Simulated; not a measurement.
# Sr_i (8-fold void) (−1) in a 54-atom cell of SrO (Fm-3m), part 2 of 2

How does the lattice of SrO (Fm-3m) respond to Sr_i (8-fold void) at charge −1, and which states lie at the filling edge? The model is a cell of 54 host atoms with 1 Sr put in.

Plane-wave PAW DFT, r2SCAN and PBEsol; relaxation and single points of a defect supercell at fixed charge in a uniform background.

So far: Set-up; Relaxing the atoms, r2SCAN.

## 3. Single point

Level of this step: plane-wave PAW DFT, r2SCAN; single point of a charged defect supercell on the structure relaxed with r2SCAN; PAW set soft_1.

Defect states can disperse in a cell of this size, so the energy is taken again at a 2×2×2 shifted mesh, on the relaxed structure. This run also reports how far each state near the gap is spread, and the spin density at the nuclei.

The sampling is now a 2×2×2 shifted mesh.

The input, qm1_M1.point/input.yaml:

```yaml
crystal:
  checkpoint: "../qm1_M1.relax.run"
  host: checkpoint
total_charge: -1
basis:
  ecutwfc: 500
  xc_grid: 2
hamiltonian:
  xc: r2scan
  pseudopotentials: { kind: paw, paw: { folder: soft_1 } }
kpoints:
  mp_grid: { grid: [2, 2, 2], shift: [0.5, 0.5, 0.5] }
magnetization:
  spin_polarized: true
  initial_magnetization: 1
  spin_locking: { lock_magnetization: hard }
scf:
  occupations: { method: fermi_dirac, width: 0.01 }
  max_iter: 80
output:
  forces: true
  eigenvalues: true
  charged_corrections:
    epsilon: 3.86
    static_epsilon: 21.43
    defect_position: [0.25, 0.25, 0.916667]
  eigenstates: { localisation: true }
  populations: true
  efg: {}
checkpoint:
  read: "../qm1_M1.relax.run"
  write: "../qm1_M1.point.run"
  compress: false
  write_wavefunctions: false
  write_every: 100000
```

Run with:

```console
$ dft run input.yaml --threads 8 --pin off --max-ram 15073MiB --backend cpu --events-out ev --progress --plain --runs-dir out
```

Numbers of over 12 decimals in the logs are rounded to 6 here.

Log:

```text
[...]
crystal.checkpoint: the structure is that of <dir>, a `relax` run, at its step 9: its result, under r2scan at a charge of -1 e; 55 atoms read, 0 with a starting moment; crystal.structure_sha256 for this input is
Sr: output.efg is read without spin–orbit coupling, which moves field gradients at and beside such atoms by some per cent and up to a factor of two; PAW files take it under magnetization.noncollinear and magnetization.spin_orbit
[...]
Crystal: 55 atoms, lattice volume = 927.516 Å³
Basis set: ecut = 500 eV, 23505 PW (Γ), exchange–correlation on 160×160×160 points (8 copies of the dense FFT grid, shifted against one another)
Bands: 277, of which v1, the nominal top of the filled ones, is band 222 counted from 1 (221 counted from 0)
Symmetry: 1 space group operations
[...]
k-points: 4 of 8 (time reversal used)
[...]
Stability of the state it starts from, as read at its close in the collinear treatment: not read, because the mixer in use, unlike msr1, does not test its closes by its own steps (another_mixer); its run was given moments
Starting moments: Σ|m| = 1 μB on 55 of 55 sites; this step starts from the density that it was given
[...]
SCF iter  11: F=-114966.464646 eV  HF=-114966.464646 eV  |F-HF|=2.87e-9  |Δ(HF+E_count)|=   9.34e-9  Δρ=8.77e-7 (↑8.77e-7 ↓8.65e-7)  dr2=1.94e-8  dr2_τ=3.52e-10  dr2_m=1.85e-10  M=1.000 μB ∫|m|=1.052 μB  ethr=1.73e-11  ⟨swp⟩=4.4  Hψ=6037  notcnv=0
SCF 1 converged in 11 iterations: F = -114966.464646 eV  dr2 = 1.94e-8
[...]
this state was not tested for a lower state beside it, because the mixer in use, unlike msr1, does not test its closes by its own steps (another_mixer; see scf.mixing.algorithm and scf.lower_state_search)
SCF converged after 11 iterations
Magnetization: 1.0000 μB (222.0000 up, 221.0000 down)
Absolute magnetization: 1.0478 μB (∫|ρ↑−ρ↓|, with the PAW one-centre terms)
[...]
Per-site moments (μB) at R_I (Å): [(0.016198, 0.987245), (-0.000236057, 0.983965), (0.00821646, 1.051120), [... 52 left out ...]
Free energy (F): -114966.464646 eV
[...]
Internal energy: -114966.464205 eV  (E = F + TS)
E sigma→0 (E₀):  -114966.464426 eV
Entropy (-TS):   -0.000441 eV (-0.008 meV/atom)
Fermi energy:    12.078558 (↑ 12.202388, ↓ 11.910026) eV
[...]
--- Forces (eV/Å), atoms counted from 1 ---
  atom   1  Sr     0.02947524     0.03733486    -0.02211914
  atom   2  O      0.03852060     0.05666995    -0.02360763
  [... 2 atoms left out ...]
  atom   5  Sr    -0.10264666    -0.14575212    -0.10022622
  [... 2 atoms left out ...]
  atom   8  O     -0.03003576     0.04619734     0.05027966
  [... 2 atoms left out ...]
  atom  11  Sr     0.02036035    -0.11219705     0.00928760
  [... 8 atoms left out ...]
  atom  20  O      0.05427479    -0.02641247     0.05766907
  [... 2 atoms left out ...]
  atom  23  Sr    -0.03834106     0.02342918     0.03018873
  [... 2 atoms left out ...]
  atom  26  O     -0.09585413    -0.07225399    -0.10800890
  [... 3 atoms left out ...]
  atom  30  O      0.03456550     0.05847296    -0.03567573
  [... 16 atoms left out ...]
  atom  47  Sr     0.04547092     0.01594196    -0.08178660
  [... 7 atoms left out ...]
  atom  55  Sr     0.09422394     0.12365704     0.07606219
  max |Σ_I F_I| component: 3.88e-3 eV/Å
--- PAW observables at the nuclei: V_zz in 10²¹ V/m², potentials from the cell's mean, atoms counted from 1 ---
  atom   1  Sr V_zz =    +9.997593   η = 0.1089   by run symmetry: allowed
            electrostatic potential = -5511.208515 V   contact ρ = 414136.271467 e/Å³   contact ρ_s (e/Å³): all electrons -0.085211, valence -0.100271
  [... 6 lines on atoms farther from the defect left out ...]
  atom   5  Sr V_zz =    +9.965794   η = 0.0968   by run symmetry: allowed
[...]
atom   8  O  V_zz =    -1.503017   η = 0.3701   by run symmetry: allowed
[...]
atom  11  Sr V_zz =   +10.122290   η = 0.0926   by run symmetry: allowed
[...]
atom  20  O  V_zz =    -1.479764   η = 0.4455   by run symmetry: allowed
[...]
atom  23  Sr V_zz =   +10.045503   η = 0.1021   by run symmetry: allowed
[...]
atom  26  O  V_zz =    -1.438127   η = 0.3374   by run symmetry: allowed
[...]
atom  30  O  V_zz =    -1.510137   η = 0.3726   by run symmetry: allowed
[...]
atom  47  Sr V_zz =    -0.641419   η = 0.6942   by run symmetry: allowed
[...]
atom  55  Sr V_zz =    +1.577970   η = 0.3796   by run symmetry: allowed
[...]
--- Charged-cell corrections in eV (Makov–Payne, q = -1.000 e, ε = 3.860 of the electrons, 21.430 with the ions) ---
[...]
E_corr1          = +0.552417  (monopole, q²α_M/2εL)
  F Makov-Payne    = n/a  (the rows are of the electrons' constant alone; dft place-levels tells what screens the charge)
[...]
--- Band table (eV; the first three rows and the last of 8) ---
[...]
[... further k-points left out ...]
--- Löwdin populations: 55 sites ---
  site symbol       q [e]    m [muB]
     0     Sr      8.2883     0.0022
     1      O      7.3749    -0.0012
  [... 2 atoms left out ...]
     4     Sr      8.2856     0.0025
  [... 2 atoms left out ...]
     7      O      7.3591     0.0018
  [... 2 atoms left out ...]
    10     Sr      8.2874     0.0024
  [... 8 atoms left out ...]
    19      O      7.3593     0.0014
  [... 2 atoms left out ...]
    22     Sr      8.2880     0.0022
  [... 2 atoms left out ...]
    25      O      7.3585     0.0007
  [... 3 atoms left out ...]
    29      O      7.3592     0.0019
  [... 16 atoms left out ...]
    46     Sr      8.3318     0.0024
  [... 7 atoms left out ...]
    54     Sr      8.2292     0.0058
  spilling = 0.024899 (of n_electrons = 443.000000)
```

It took 6 min on 8 threads of Arm Neoverse N1, shared host; peak memory 11 GiB; 40 min of CPU time.

Under r2SCAN at a 2×2×2 shifted mesh the largest force component on this structure is 0.21 eV/Å, so it isn't at rest in these settings.

States next to the filling edge at the first k-point, on the run's own zero (eigenstates.tsv). The participation number counts the atoms that a state is spread over, of 55; bands count from 0.

```
spin  band  energy (eV)  occupation  participation  largest share on  share
down   215        7.674        1.00           11.8               O40   0.22
down   216        7.678        1.00            9.7               O16   0.22
down   217        7.714        1.00            8.6                O6   0.27
down   218        7.772        1.00            9.2                O6   0.25
down   219        7.783        1.00            8.1                O6   0.25
down   220       11.865        0.99           36.5              Sr55   0.07
down   221       11.955        0.01           42.5              Sr55   0.05
down   222       12.199        0.00           45.7              Sr17   0.04
down   223       12.422        0.00           39.3              Sr11   0.06
down   224       12.441        0.00           40.5              Sr39   0.06
down   225       12.709        0.00           53.2                O8   0.03
  up   217        7.712        1.00            8.6                O6   0.27
  up   218        7.771        1.00            9.2                O6   0.25
  up   219        7.782        1.00            8.1                O6   0.25
  up   220       11.706        1.00           29.5              Sr55   0.10
  up   221       11.888        1.00           39.8              Sr55   0.06
  up   222       12.147        1.00           45.6               Sr5   0.04
  up   223       12.355        0.00           39.2              Sr11   0.06
  up   224       12.396        0.00           39.8              Sr39   0.06
  up   225       12.650        0.00           52.7                O8   0.03
  up   226       12.790        0.00           42.0               Sr5   0.05
  up   227       12.945        0.00           44.3               Sr5   0.05
```

Valence electrons by atom (Löwdin), nearest atoms first, with the excess over far atoms of the same element, which can also hold differences between inequivalent host sites (the log counts sites from 0):

```
atom  distance from the centre (Å)  electrons  excess
Sr55                          0.02      8.229  -0.098
  O8                          2.33      7.359  -0.014
 O20                          2.33      7.359  -0.014
 O26                          2.34      7.359  -0.015
 O30                          2.35      7.359  -0.014
 Sr1                          2.66      8.288  -0.039
 Sr5                          2.67      8.286  -0.042
Sr11                          2.68      8.287  -0.040
```

The atoms' spheres hold 0.27 of the 1 μB, none over 0.04 μB.

Contact couplings A = (2/3) μ0 ge μB gN μN ρs / (2S h), for each element's most abundant magnetic isotope:

```
atom  isotope  distance from the centre (Å)  contact spin density (e/Å³)  A (MHz)
 Sr5     87Sr                          2.67                       -0.106      3.0
Sr23     87Sr                          2.68                      -0.0857      2.5
Sr11     87Sr                          2.68                      -0.0855      2.5
 Sr1     87Sr                          2.66                      -0.0852      2.5
Sr55     87Sr                          0.02                      -0.0728      2.1
 Sr3     87Sr                          5.61                      -0.0611      1.8
Sr41     87Sr                          5.61                      -0.0604      1.7
Sr19     87Sr                          4.25                      -0.0559      1.6
 Sr9     87Sr                          4.25                      -0.0535      1.5
Sr47     87Sr                          4.24                      -0.0533      1.5
```

## 4. Single point on the relaxed structure, PBEsol

PBEsol on the same structure is run to see how far the result rests on the functional, though not on the errors that semilocal functionals share; the sampling changes too, to one point at (¼, ¼, ¼), so differences hold both changes.

The sampling is now one point at (¼, ¼, ¼).

The input, qm1_M1.pbesol/input.yaml:

```yaml
crystal:
  checkpoint: "../qm1_M1.relax.run"
  host: checkpoint
total_charge: -1
basis:
  ecutwfc: 420
  xc_grid: 2
hamiltonian:
  xc: pbesol
  pseudopotentials: { kind: paw, paw: { folder: soft_1 }, xc_functional: pbe }
kpoints:
  mp_grid: { grid: [1, 1, 1], shift: [0.25, 0.25, 0.25] }
magnetization:
  spin_polarized: true
  initial_magnetization: 1
  spin_locking: { lock_magnetization: hard }
scf:
  occupations: { method: fermi_dirac, width: 0.01 }
  max_iter: 80
output:
  forces: true
  eigenvalues: true
  charged_corrections:
    epsilon: 3.86
    static_epsilon: 21.43
    defect_position: [0.25, 0.25, 0.916667]
checkpoint:
  write: "../qm1_M1.pbesol.run"
  compress: false
  write_wavefunctions: false
  write_every: 100000
```

Log:

```text
[...]
Crystal: 55 atoms, lattice volume = 927.516 Å³
Basis set: ecut = 420 eV, 18149 PW (Γ), exchange–correlation on 150×150×150 points (8 copies of the dense FFT grid, shifted against one another)
Bands: 277, of which v1, the nominal top of the filled ones, is band 222 counted from 1 (221 counted from 0)
Symmetry: 1 space group operations
[...]
k-points: 1
[...]
Starting moments: Σ|m| = 1 μB on 55 of 55 sites
[...]
SCF iter   1: F=—  HF=-113011.141608 eV  |F-HF|=—  |Δ(HF+E_count)|=         —  Δρ=5.58e-2 (↑5.58e-2 ↓5.52e-2)  dr2=1.17e2  dr2_m=1.86e-2  M=1.000 μB ∫|m|=1.021 μB  β_m=0.30  ethr=3.10e-3  ⟨swp⟩=11.0  Hψ=3968  notcnv=0  defer=68
[...]
--- Forces (eV/Å), atoms counted from 1 ---
  atom   1  Sr     0.05607629     0.04255281    -0.04715491
  atom   2  O     -0.00916901    -0.01341697     0.05306997
  [... 2 atoms left out ...]
  atom   5  Sr    -0.05384378    -0.02685308    -0.05202425
  [... 2 atoms left out ...]
  atom   8  O     -0.05554192     0.05858975     0.06500541
  [... 2 atoms left out ...]
  atom  11  Sr     0.06186279    -0.04389409     0.05246396
  [... 8 atoms left out ...]
  atom  20  O      0.06108494    -0.06702706     0.06338475
  [... 2 atoms left out ...]
  atom  23  Sr    -0.06306350     0.03446395     0.05811778
  [... 2 atoms left out ...]
  atom  26  O     -0.05198827    -0.05405274    -0.06004194
  [... 3 atoms left out ...]
  atom  30  O      0.05220687     0.06930513    -0.05879350
  [... 16 atoms left out ...]
  atom  47  Sr    -0.00377689    -0.00102421     0.00232919
  [... 7 atoms left out ...]
  atom  55  Sr    -0.00376393    -0.01456672    -0.02236555
  max |Σ_I F_I| component: 1.19e-6 eV/Å
[...]
E_corr1          = +0.552417  (monopole, q²α_M/2εL)
[...]
--- Band table (eV) ---
[...]
[key lines of the parts left out:]
SCF converged after 14 iterations
Magnetization: 1.0000 μB (222.0000 up, 221.0000 down)
Free energy (F): -112989.727036 eV
Fermi energy:    11.493973 (↑ 11.557770, ↓ 11.483225) eV
```

Elapsed: 60 s, on 8 threads; peak memory 2.8 GiB; 6.9 min of CPU time.

Under PBEsol at one point at (¼, ¼, ¼) the largest force component on this structure is 0.07 eV/Å. Filled and empty levels lie 0.13 eV apart, against 0.12 eV under r2SCAN at the same k-points.

The atoms' spheres hold 0.17 of the 1 μB, none over 0.03 μB.

From the caveats of place-levels on the r2SCAN run of this state at a 2×2×2 shifted mesh, each cut to its opening words:

- charge −1 (1 μB): it parts from the run at its places by a charge that spreads by about 2.5 Å along one vector (1.5 Å or more is wide), by its potential at epsilon 3.86, taken [...]
- charge −1 (1 μB): a band-filling correction moves a carrier to the host's band edge, which changes its energy by -0.349 eV
- charge −1 (1 μB): its alignment with the host at atomic sites is doubtful: the mean over the far sites moves by -0.1239 eV from their farther parts to their nearer, more than [...]
- charge −1 (1 μB): the host's ions (past the first shell or, of a walk that freed a part, those that it held) aren't shown at rest: they stand up to 0.073 Å off their sites, 1.38 [...]
- charge −1 (1 μB): its displacements don't fall off away from the defect: farther atoms stand 0.014 Å off the host's places
- charge −1 (1 μB): its moments are held at its close (magnetization.spin_locking), by a field of 0.119 eV a Bohr magneton, and its energy and levels are of the state that this [...]
- charge −1 (1 μB): flagged: stability check not made

## 5. Results

```yaml
charge: −1
total_moment: 1.00 μB, locked in the input
energy_gained_in_the_first_finished_relaxation_of_this_state_as_set_up: 7.30 eV, from the start as set up
largest_displacement_from_the_places_given_at_the_start_r2scan: 0.44 Å
neighbours_of_sr55_r2scan: O 2.33, O 2.33, O 2.34, O 2.35, Sr 2.66, Sr 2.67, Sr 2.68, Sr 2.68 Å
states_at_the_filling_edge: highest filled above lowest empty
```

At charge −1 the cell relaxes by 7.30 eV from its start (a figure that depends in part on that start) in its first finished relaxation; after the last one (r2SCAN) atoms stand up to 0.44 Å from the places given at the start. place-levels (r2SCAN) holds charge −1 at 1 μB, and puts (0/−1) at 3.80 eV (with band filling) (no change of the lowest state) above the valence top, with a gap of 3.80 eV. The energy fell by 7.301 eV from the randomly displaced start; against the sites as typed, Sr11 ends farthest off, by 0.44 Å, once the mean shift is taken out. Under r2SCAN at a 2×2×2 shifted mesh the largest force component on this structure is 0.21 eV/Å, so it isn't at rest in these settings. Against a neutral run at the same places, place-levels reads the difference in charge as wide (2.51 Å where it is widest against the cell, wide from 1.55 Å); the carrier so read can be that of either run. Under r2SCAN at a 2×2×2 shifted mesh, the highest filled level lies above the lowest empty one, over k-points or spin channels, under a smearing of 0.01 eV. Under r2SCAN at a 2×2×2 shifted mesh, the place-levels run that reads this state adds a band-filling term of -0.35 eV, which it does where it finds carriers beyond a band edge of the host. Under r2SCAN the spin or a carrier reads as spread out; as far as it is, those hyperfine couplings shrink as the cell grows and aren't those of a centre alone. Under PBEsol at one point at (¼, ¼, ¼), the place-levels run that reads this state adds a band-filling term of -0.14 eV, which it does where it finds carriers beyond a band edge of the host. Limits: r2SCAN makes the gap too small and tends to spread out bound carriers; force components of up to 0.21 eV/Å remain in a run at the final settings.

[Logs are printed without paths, hosts, clocks, repeated set-up lines and the standing remarks that a program may print on its own settings, such as how far it seeks lower states.]

[Hosts, paths, dates, database ids (printed as entryN), source tags and the programs' standing remarks are cut or masked in the printed files.]

[A defect's name tells the site on which it was built; relaxed atoms can leave that site.]

[For some hosts the program warned that the k-mesh of the response run may be too coarse for force constants and the static dielectric constant; such warnings are not shown here.]
